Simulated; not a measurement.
# AlN under biaxial strain, [001] free

How do the gap, the valleys and the masses of AlN change in a film strained to its substrate, grown along [001]? The cell was relaxed beforehand at this level; its volume lies 0.5 % under that of the starting entry.

Program: an electronic-structure code. Level of theory: DFT r2SCAN, scalar-relativistic, plane waves, PAW; PAW set soft_1. Results are calculated unless marked as measured.

This is a report of a sequence of runs, with most program output left out.

The database entry behind the starting cell differs from later determinations by our own check (inner coordinate u about 0.002 short), so it need not match the best structure at ambient conditions.

## 1. Starting point

It takes space group P6_3mc (No. 186, hexagonal). Conventional cell: a = 3.107 Å, b = 3.107 Å, c = 4.978 Å, α = 90.00°, β = 90.00°, γ = 120.00°. Nearest to Al lie 4 N at 1.89 to 1.90 Å. Nearest to N lie 4 Al at 1.89 to 1.90 Å. Farther neighbours and most contacts between anions are not listed.

## 2. Tight relaxation

The runs that follow take small differences, which need a base closer to rest than an ordinary relaxation gives.

input.yaml

```yaml
crystal:
  lattice:
    - [3.1065979119, 0.0, 0.0]
    - [-1.553298956, 2.6903927111, 0.0]
    - [0.0, 0.0, 4.9776854881]
  atoms:
    - { symbol: Al, position: [0.3333333333, 0.6666666667, -0.0008294991] }
    - { symbol: Al, position: [0.6666666667, 0.3333333333, 0.4991705009] }
    - { symbol: "N", position: [0.3333333333, 0.6666666667, 0.3808294991] }
    - { symbol: "N", position: [0.6666666667, 0.3333333333, 0.8808294991] }
kpoints:
  mp_grid: { grid: [6, 6, 4] }
hamiltonian:
  xc: r2scan
  pseudopotentials: { kind: paw, paw: { folder: soft_1 } }
scf:
  occupations: { method: fixed }
output:
  forces: true
  stress: true
  eigenvalues: true
basis:
  ecutwfc: 600.0
relax:
  adjacent_minimum: "off"
  f_tol: 0.001
  max_steps: 60
  cell: { stress_tol: 0.01 }
```

On the command line:

```sh
$ dft run input.yaml --threads 4 --pin off --max-ram 9216MiB --backend cpu --events-out ev --progress --plain --runs-dir out
```

Run time: 5.4 s. Hardware: 4 threads of Intel Xeon at 2.50GHz (Skylake/Cascade Lake), shared host; peak memory 0.45 GiB.

Little changed from the start: no atom moved by 0.005 Å and no cell edge by 0.1 %.

A gap read on the k-mesh alone can miss the band edges.

This step gave:

- free energy: -1856.9749 eV
- pressure: -0.002446 GPa
- energy per atom: -464.2437 eV
- volume per atom: 10.40 Å³/atom
- VBM k: 0, 0, 0
- CBM k: 0, 0, 0
- gap on the ground-state mesh: 4.872 eV
- direct gap on the ground-state mesh: 4.872 eV

## 3. Cell, strain +0 %

The atoms that the input leaves free are moved downhill until their forces fall under the threshold; the cell stays fixed.

The unstrained member of the series.

Changes to input.yaml since step 2:

```diff
@@ -16,3 +16,3 @@
 scf:
-  occupations: { method: fixed }
+  occupations: { method: gaussian, width: 0.02 }
 output:
@@ -27,2 +27 @@
   max_steps: 60
-  cell: { stress_tol: 0.01 }
```

Run time: 6.6 s. Hardware: 4 threads; peak memory 0.45 GiB.

No atom moved by 0.005 Å in the relaxation.

The pressure is 0.00 GPa.

## 4. Band edges, strain +0 %

The curvature is taken from levels at small steps around each extremum, in 13 directions and at two step lengths.

input.yaml, the sections that differ from step 3:

```yaml
scf:
  occupations: { method: gaussian, width: 0.01 }
  n_extra_bands: 10
output:
  eigenvalues: true
  eigenstates:
    kpoints:
      - [0.0, 0.0, 0.0]
      - [0.003955443, -0.001977722, 0.0]
      - [0.0, 0.003425514, 0.0]
      - [0.0, 0.0, 0.006337786]
      - [0.002796921, 0.001023744, 0.0]
      - [0.002796921, -0.003820665, 0.0]
      - [0.002796921, -0.00139846, 0.004481491]
      - [0.002796921, -0.00139846, -0.004481491]
      [... 204 more points cut here ...]
checkpoint:
  read: start.run
  write: ck
  compress: false
  write_wavefunctions: false
  write_every: 100000
# crystal, kpoints, hamiltonian, basis: as in step 3
# relax: removed
```

Elapsed: 12 s, on 4 threads; peak memory 0.46 GiB.

Principal masses from central differences at 0.008 and 0.03 1/Å; none where several bands meet, where no mass tensor could be fitted or where the gap at the point is too small for a parabola. Band extrema:

| band | point | k1 | k2 | k3 | valleys in the zone | degeneracy | E - E_VBM (eV) | direct gap there (eV) | m1 (m_e) | m2 (m_e) | m3 (m_e) | DOS mass of one valley (m_e) | conductivity mass (m_e) | non-parabolicity (1/eV) |
| --- | --- | --- | --- | --- | --- | --- | --- | --- | --- | --- | --- | --- | --- | --- |
| conduction | Γ | 0 | 0 | 0 | 1 | 1 | 4.872 | 4.872 | 0.297 | 0.309 | 0.309 | 0.305 | 0.305 | - |
| conduction | (0,-0.5,0.33) | 0 | -0.5 | 0.3326 | 6 | 1 | 5.628 | 6.735 | 0.404 | 0.447 | 0.789 | 0.522 | 0.502 | - |
| conduction | K | 0.3333 | 0.3333 | 0 | 2 | 1 | 5.686 | 8.097 | 0.391 | 0.644 | 0.644 | 0.546 | 0.53 | - |
| valence | Γ | 0 | 0 | 0 | 1 | 1 | 0 | 4.872 | 0.252 | 4.53 | 4.53 | 1.73 | 0.68 | - |

The gap is 4.872 eV.

## 5. Cell, strain -0.5 %

The strain in the plane is imposed. The free axis is adjusted in a few runs until its stress vanishes, with the ions relaxed where symmetry leaves them free; the last run is shown.

The cell differs from the one that the last finished run ended in (a 3.107 → 3.091 Å, b 3.107 → 3.091 Å, c 4.978 → 4.991 Å).

input.yaml

```yaml
crystal:
  lattice:
    - [3.0910649224, 0.0, 0.0]
    - [-1.5455324612, 2.6769407475, 0.0]
    - [0.0, 0.0, 4.9911608686]
  atoms:
    - { symbol: Al, position: [0.3333333333, 0.6666666667, -0.0008294991] }
    - { symbol: Al, position: [0.6666666667, 0.3333333333, 0.4991705009] }
    - { symbol: "N", position: [0.3333333333, 0.6666666667, 0.3808294991] }
    - { symbol: "N", position: [0.6666666667, 0.3333333333, 0.8808294991] }
kpoints:
  mp_grid: { grid: [6, 6, 4] }
hamiltonian:
  xc: r2scan
  pseudopotentials: { kind: paw, paw: { folder: soft_1 } }
scf:
  occupations: { method: gaussian, width: 0.02 }
output:
  forces: true
  stress: true
  eigenvalues: true
basis:
  ecutwfc: 600.0
relax:
  adjacent_minimum: "off"
  f_tol: 0.001
  max_steps: 60
```

It took 9.4 s on 4 threads; peak memory 0.47 GiB; 30 s of CPU time.

No atom moved by 0.005 Å in the relaxation.

With a free strain of +0.27 %, built into this cell, the stress on the free axis is gone.

## 6. Band edges, strain -0.5 %

input.yaml

```yaml
crystal:
  lattice:
    - [3.0910649224, 0.0, 0.0]
    - [-1.5455324612, 2.6769407475, 0.0]
    - [0.0, 0.0, 4.9911608686]
  atoms:
    - { symbol: Al, position: [0.3333333333, 0.6666666667, -0.0001561997] }
    - { symbol: Al, position: [0.6666666667, 0.3333333333, 0.4998438003] }
    - { symbol: "N", position: [0.3333333333, 0.6666666667, 0.3801561997] }
    - { symbol: "N", position: [0.6666666667, 0.3333333333, 0.8801561997] }
kpoints:
  mp_grid: { grid: [6, 6, 4] }
hamiltonian:
  xc: r2scan
  pseudopotentials: { kind: paw, paw: { folder: soft_1 } }
scf:
  occupations: { method: gaussian, width: 0.01 }
  n_extra_bands: 10
output:
  eigenvalues: true
  eigenstates:
    kpoints:
      - [0.0, 0.0, 0.0]
      - [0.003935666, -0.001967833, 0.0]
      - [0.0, 0.003408387, 0.0]
      - [0.0, 0.0, 0.006354943]
      - [0.002782936, 0.001018625, 0.0]
      - [0.002782936, -0.003801562, 0.0]
      - [0.002782936, -0.001391468, 0.004493624]
      - [0.002782936, -0.001391468, -0.004493624]
      [... 98 more points cut here ...]
basis:
  ecutwfc: 600.0
checkpoint:
  read: start.run
  write: ck
  compress: false
  write_wavefunctions: false
  write_every: 100000
```

Elapsed: 6.7 s, on 4 threads; peak memory 0.42 GiB.

Principal masses from central differences at 0.008 and 0.03 1/Å; none where several bands meet, where no mass tensor could be fitted or where the gap at the point is too small for a parabola. Band extrema:

| band | point | k1 | k2 | k3 | valleys in the zone | degeneracy | E - E_VBM (eV) | direct gap there (eV) | m1 (m_e) | m2 (m_e) | m3 (m_e) | DOS mass of one valley (m_e) | conductivity mass (m_e) | non-parabolicity (1/eV) |
| --- | --- | --- | --- | --- | --- | --- | --- | --- | --- | --- | --- | --- | --- | --- |
| conduction | Γ | 0 | 0 | 0 | 1 | 1 | 4.98 | 4.98 | 0.295 | 0.313 | 0.313 | 0.307 | 0.307 | - |
| valence | Γ | 0 | 0 | 0 | 1 | 1 | 0 | 4.98 | 0.251 | 5.2 | 5.2 | 1.89 | 0.688 | - |

The gap is 4.980 eV, +108 meV against the first member of the series.

## 7. Cell, strain +0.5 %

The cell differs from the one that the last finished run ended in (a 3.091 → 3.122 Å, b 3.091 → 3.122 Å, c 4.991 → 4.964 Å).

input.yaml

```yaml
crystal:
  lattice:
    - [3.1221309015, 0.0, 0.0]
    - [-1.5610654508, 2.7038446746, 0.0]
    - [0.0, 0.0, 4.9638704939]
  atoms:
    - { symbol: Al, position: [0.3333333333, 0.6666666667, -0.0008294991] }
    - { symbol: Al, position: [0.6666666667, 0.3333333333, 0.4991705009] }
    - { symbol: "N", position: [0.3333333333, 0.6666666667, 0.3808294991] }
    - { symbol: "N", position: [0.6666666667, 0.3333333333, 0.8808294991] }
kpoints:
  mp_grid: { grid: [6, 6, 4] }
hamiltonian:
  xc: r2scan
  pseudopotentials: { kind: paw, paw: { folder: soft_1 } }
scf:
  occupations: { method: gaussian, width: 0.02 }
output:
  forces: true
  stress: true
  eigenvalues: true
basis:
  ecutwfc: 600.0
relax:
  adjacent_minimum: "off"
  f_tol: 0.001
  max_steps: 60
```

Elapsed: 12 s, on 4 threads; peak memory 0.46 GiB.

Hardly anything moved in the relaxation; the energy changed by under 0.2 meV an atom.

With a free strain of -0.28 %, built into this cell, the stress on the free axis is gone.

## 8. Band edges, strain +0.5 %

input.yaml

```yaml
crystal:
  lattice:
    - [3.1221309015, 0.0, 0.0]
    - [-1.5610654508, 2.7038446746, 0.0]
    - [0.0, 0.0, 4.9638704939]
  atoms:
    - { symbol: Al, position: [0.3333333333, 0.6666666667, -0.0015077813] }
    - { symbol: Al, position: [0.6666666667, 0.3333333333, 0.4984922187] }
    - { symbol: "N", position: [0.3333333333, 0.6666666667, 0.3815077813] }
    - { symbol: "N", position: [0.6666666667, 0.3333333333, 0.8815077813] }
kpoints:
  mp_grid: { grid: [6, 6, 4] }
hamiltonian:
  xc: r2scan
  pseudopotentials: { kind: paw, paw: { folder: soft_1 } }
scf:
  occupations: { method: gaussian, width: 0.01 }
  n_extra_bands: 10
output:
  eigenvalues: true
  eigenstates:
    kpoints:
      - [0.0, 0.0, 0.0]
      - [0.003975221, -0.00198761, 0.0]
      - [0.0, 0.003442642, 0.0]
      - [0.0, 0.0, 0.006320196]
      - [0.002810905, 0.001028863, 0.0]
      - [0.002810905, -0.003839768, 0.0]
      - [0.002810905, -0.001405453, 0.004469054]
      - [0.002810905, -0.001405453, -0.004469054]
      [... 98 more points cut here ...]
basis:
  ecutwfc: 600.0
checkpoint:
  read: start.run
  write: ck
  compress: false
  write_wavefunctions: false
  write_every: 100000
```

It took 6.7 s on 4 threads; peak memory 0.42 GiB.

Principal masses from central differences at 0.008 and 0.03 1/Å; none where several bands meet, where no mass tensor could be fitted or where the gap at the point is too small for a parabola. Band extrema:

| band | point | k1 | k2 | k3 | valleys in the zone | degeneracy | E - E_VBM (eV) | direct gap there (eV) | m1 (m_e) | m2 (m_e) | m3 (m_e) | DOS mass of one valley (m_e) | conductivity mass (m_e) | non-parabolicity (1/eV) |
| --- | --- | --- | --- | --- | --- | --- | --- | --- | --- | --- | --- | --- | --- | --- |
| conduction | Γ | 0 | 0 | 0 | 1 | 1 | 4.765 | 4.765 | 0.298 | 0.304 | 0.304 | 0.302 | 0.302 | - |
| valence | Γ | 0 | 0 | 0 | 1 | 1 | 0 | 4.765 | 0.252 | 4.08 | 4.09 | 1.61 | 0.674 | - |

The gap is 4.765 eV, -107 meV against the first member of the series.

## 9. Cell, strain -1 %

The cell differs from the one that the last finished run ended in (a 3.122 → 3.076 Å, b 3.122 → 3.076 Å, c 4.964 → 5.004 Å).

input.yaml

```yaml
crystal:
  lattice:
    - [3.0755319328, 0.0, 0.0]
    - [-1.5377659664, 2.6634887839, 0.0]
    - [0.0, 0.0, 5.0042106546]
  atoms:
    - { symbol: Al, position: [0.3333333333, 0.6666666667, -0.0008294991] }
    - { symbol: Al, position: [0.6666666667, 0.3333333333, 0.4991705009] }
    - { symbol: "N", position: [0.3333333333, 0.6666666667, 0.3808294991] }
    - { symbol: "N", position: [0.6666666667, 0.3333333333, 0.8808294991] }
kpoints:
  mp_grid: { grid: [6, 6, 4] }
hamiltonian:
  xc: r2scan
  pseudopotentials: { kind: paw, paw: { folder: soft_1 } }
scf:
  occupations: { method: gaussian, width: 0.02 }
output:
  forces: true
  stress: true
  eigenvalues: true
basis:
  ecutwfc: 600.0
relax:
  adjacent_minimum: "off"
  f_tol: 0.001
  max_steps: 60
```

Wall time 11 s (4 threads); peak memory 0.46 GiB; 35 s of CPU time.

Step by step:

| step | energy less that of the first step (eV) | largest force component (eV/Å) |
| --- | --- | --- |
| 1 | 0.0000 | 0.1759 |
| 2 | -0.0011 | 0.1294 |
| 3 | -0.0024 | 0.0042 |
| 4 | -0.0024 | 0.0033 |
| 5 | -0.0024 | 0.0002 |

The run keeps the 12 symmetry operations that it works with, so distortions that break them were not tested.

With a free strain of +0.53 %, built into this cell, the stress on the free axis is gone.

## 10. Band edges, strain -1 %

input.yaml

```yaml
crystal:
  lattice:
    - [3.0755319328, 0.0, 0.0]
    - [-1.5377659664, 2.6634887839, 0.0]
    - [0.0, 0.0, 5.0042106546]
  atoms:
    - { symbol: Al, position: [0.3333333333, 0.6666666667, 0.0005056557] }
    - { symbol: Al, position: [0.6666666667, 0.3333333333, 0.5005056557] }
    - { symbol: "N", position: [0.3333333333, 0.6666666667, 0.3794943443] }
    - { symbol: "N", position: [0.6666666667, 0.3333333333, 0.8794943443] }
kpoints:
  mp_grid: { grid: [6, 6, 4] }
hamiltonian:
  xc: r2scan
  pseudopotentials: { kind: paw, paw: { folder: soft_1 } }
scf:
  occupations: { method: gaussian, width: 0.01 }
  n_extra_bands: 10
output:
  eigenvalues: true
  eigenstates:
    kpoints:
      - [0.0, 0.0, 0.0]
      - [0.003915889, -0.001957944, 0.0]
      - [0.0, 0.003391259, 0.0]
      - [0.0, 0.0, 0.006371559]
      - [0.002768952, 0.001013507, 0.0]
      - [0.002768952, -0.003782458, 0.0]
      - [0.002768952, -0.001384476, 0.004505373]
      - [0.002768952, -0.001384476, -0.004505373]
      [... 98 more points cut here ...]
basis:
  ecutwfc: 600.0
checkpoint:
  read: start.run
  write: ck
  compress: false
  write_wavefunctions: false
  write_every: 100000
```

Run time: 7.2 s. Hardware: 4 threads; peak memory 0.42 GiB.

Principal masses from central differences at 0.008 and 0.03 1/Å; none where several bands meet, where no mass tensor could be fitted or where the gap at the point is too small for a parabola. Band extrema:

| band | point | k1 | k2 | k3 | valleys in the zone | degeneracy | E - E_VBM (eV) | direct gap there (eV) | m1 (m_e) | m2 (m_e) | m3 (m_e) | DOS mass of one valley (m_e) | conductivity mass (m_e) | non-parabolicity (1/eV) |
| --- | --- | --- | --- | --- | --- | --- | --- | --- | --- | --- | --- | --- | --- | --- |
| conduction | Γ | 0 | 0 | 0 | 1 | 1 | 5.087 | 5.087 | 0.292 | 0.314 | 0.315 | 0.307 | 0.307 | - |
| valence | Γ | 0 | 0 | 0 | 1 | 1 | 0 | 5.087 | 0.251 | 6.79 | 6.82 | 2.27 | 0.702 | - |

The gap is 5.087 eV, +215 meV against the first member of the series.

## 11. Cell, strain +1 %

The cell differs from the one that the last finished run ended in (a 3.076 → 3.138 Å, b 3.076 → 3.138 Å, c 5.004 → 4.950 Å).

input.yaml

```yaml
crystal:
  lattice:
    - [3.137663891, 0.0, 0.0]
    - [-1.5688319455, 2.7172966382, 0.0]
    - [0.0, 0.0, 4.9498353696]
  atoms:
    - { symbol: Al, position: [0.3333333333, 0.6666666667, -0.0008294991] }
    - { symbol: Al, position: [0.6666666667, 0.3333333333, 0.4991705009] }
    - { symbol: "N", position: [0.3333333333, 0.6666666667, 0.3808294991] }
    - { symbol: "N", position: [0.6666666667, 0.3333333333, 0.8808294991] }
kpoints:
  mp_grid: { grid: [6, 6, 4] }
hamiltonian:
  xc: r2scan
  pseudopotentials: { kind: paw, paw: { folder: soft_1 } }
scf:
  occupations: { method: gaussian, width: 0.02 }
output:
  forces: true
  stress: true
  eigenvalues: true
basis:
  ecutwfc: 600.0
relax:
  adjacent_minimum: "off"
  f_tol: 0.001
  max_steps: 60
```

Run time: 14 s. Hardware: 4 threads; peak memory 0.47 GiB; 43 s of CPU time.

With a free strain of -0.56 %, built into this cell, the stress on the free axis is gone.

## 12. Band edges, strain +1 %

input.yaml

```yaml
crystal:
  lattice:
    - [3.137663891, 0.0, 0.0]
    - [-1.5688319455, 2.7172966382, 0.0]
    - [0.0, 0.0, 4.9498353696]
  atoms:
    - { symbol: Al, position: [0.3333333333, 0.6666666667, -0.002184243] }
    - { symbol: Al, position: [0.6666666667, 0.3333333333, 0.497815757] }
    - { symbol: "N", position: [0.3333333333, 0.6666666667, 0.382184243] }
    - { symbol: "N", position: [0.6666666667, 0.3333333333, 0.882184243] }
kpoints:
  mp_grid: { grid: [6, 6, 4] }
hamiltonian:
  xc: r2scan
  pseudopotentials: { kind: paw, paw: { folder: soft_1 } }
scf:
  occupations: { method: gaussian, width: 0.01 }
  n_extra_bands: 10
output:
  eigenvalues: true
  eigenstates:
    kpoints:
      - [0.0, 0.0, 0.0]
      - [0.003994998, -0.001997499, 0.0]
      - [0.0, 0.00345977, 0.0]
      - [0.0, 0.0, 0.006302326]
      - [0.00282489, 0.001033982, 0.0]
      - [0.00282489, -0.003858871, 0.0]
      - [0.00282489, -0.001412445, 0.004456418]
      - [0.00282489, -0.001412445, -0.004456418]
      [... 98 more points cut here ...]
basis:
  ecutwfc: 600.0
checkpoint:
  read: start.run
  write: ck
  compress: false
  write_wavefunctions: false
  write_every: 100000
```

The job ended after 7.9 s (4 threads; peak memory 0.43 GiB; 28 s of CPU time).

Principal masses from central differences at 0.008 and 0.03 1/Å; none where several bands meet, where no mass tensor could be fitted or where the gap at the point is too small for a parabola. Band extrema:

| band | point | k1 | k2 | k3 | valleys in the zone | degeneracy | E - E_VBM (eV) | direct gap there (eV) | m1 (m_e) | m2 (m_e) | m3 (m_e) | DOS mass of one valley (m_e) | conductivity mass (m_e) | non-parabolicity (1/eV) |
| --- | --- | --- | --- | --- | --- | --- | --- | --- | --- | --- | --- | --- | --- | --- |
| conduction | Γ | 0 | 0 | 0 | 1 | 1 | 4.658 | 4.658 | 0.299 | 0.3 | 0.3 | 0.3 | 0.3 | - |
| valence | Γ | 0 | 0 | 0 | 1 | 1 | 0 | 4.658 | 0.253 | 3.78 | 3.78 | 1.53 | 0.669 | - |

The gap is 4.658 eV, -214 meV against the first member of the series.

## 13. Cell, strain -1.5 %

The cell differs from the one that the last finished run ended in (a 3.138 → 3.060 Å, b 3.138 → 3.060 Å, c 4.950 → 5.017 Å).

input.yaml

```yaml
crystal:
  lattice:
    - [3.0599989433, 0.0, 0.0]
    - [-1.5299994716, 2.6500368204, 0.0]
    - [0.0, 0.0, 5.0170082911]
  atoms:
    - { symbol: Al, position: [0.3333333333, 0.6666666667, -0.0008294991] }
    - { symbol: Al, position: [0.6666666667, 0.3333333333, 0.4991705009] }
    - { symbol: "N", position: [0.3333333333, 0.6666666667, 0.3808294991] }
    - { symbol: "N", position: [0.6666666667, 0.3333333333, 0.8808294991] }
kpoints:
  mp_grid: { grid: [6, 6, 4] }
hamiltonian:
  xc: r2scan
  pseudopotentials: { kind: paw, paw: { folder: soft_1 } }
scf:
  occupations: { method: gaussian, width: 0.02 }
output:
  forces: true
  stress: true
  eigenvalues: true
basis:
  ecutwfc: 600.0
relax:
  adjacent_minimum: "off"
  f_tol: 0.001
  max_steps: 60
```

It took 12 s on 4 threads; peak memory 0.48 GiB.

With a free strain of +0.79 %, built into this cell, the stress on the free axis is gone.

(Part 1 of 2 ends here.)

[Launcher and loader lines and one remark on files are left out of these logs.]

[Logs are printed without paths, hosts, clocks, repeated set-up lines and the standing remarks that a program may print on its own settings, such as how far it seeks lower states.]

[Hosts, paths, dates, database ids (printed as entryN), source tags and the programs' standing remarks are cut or masked in the printed files.]
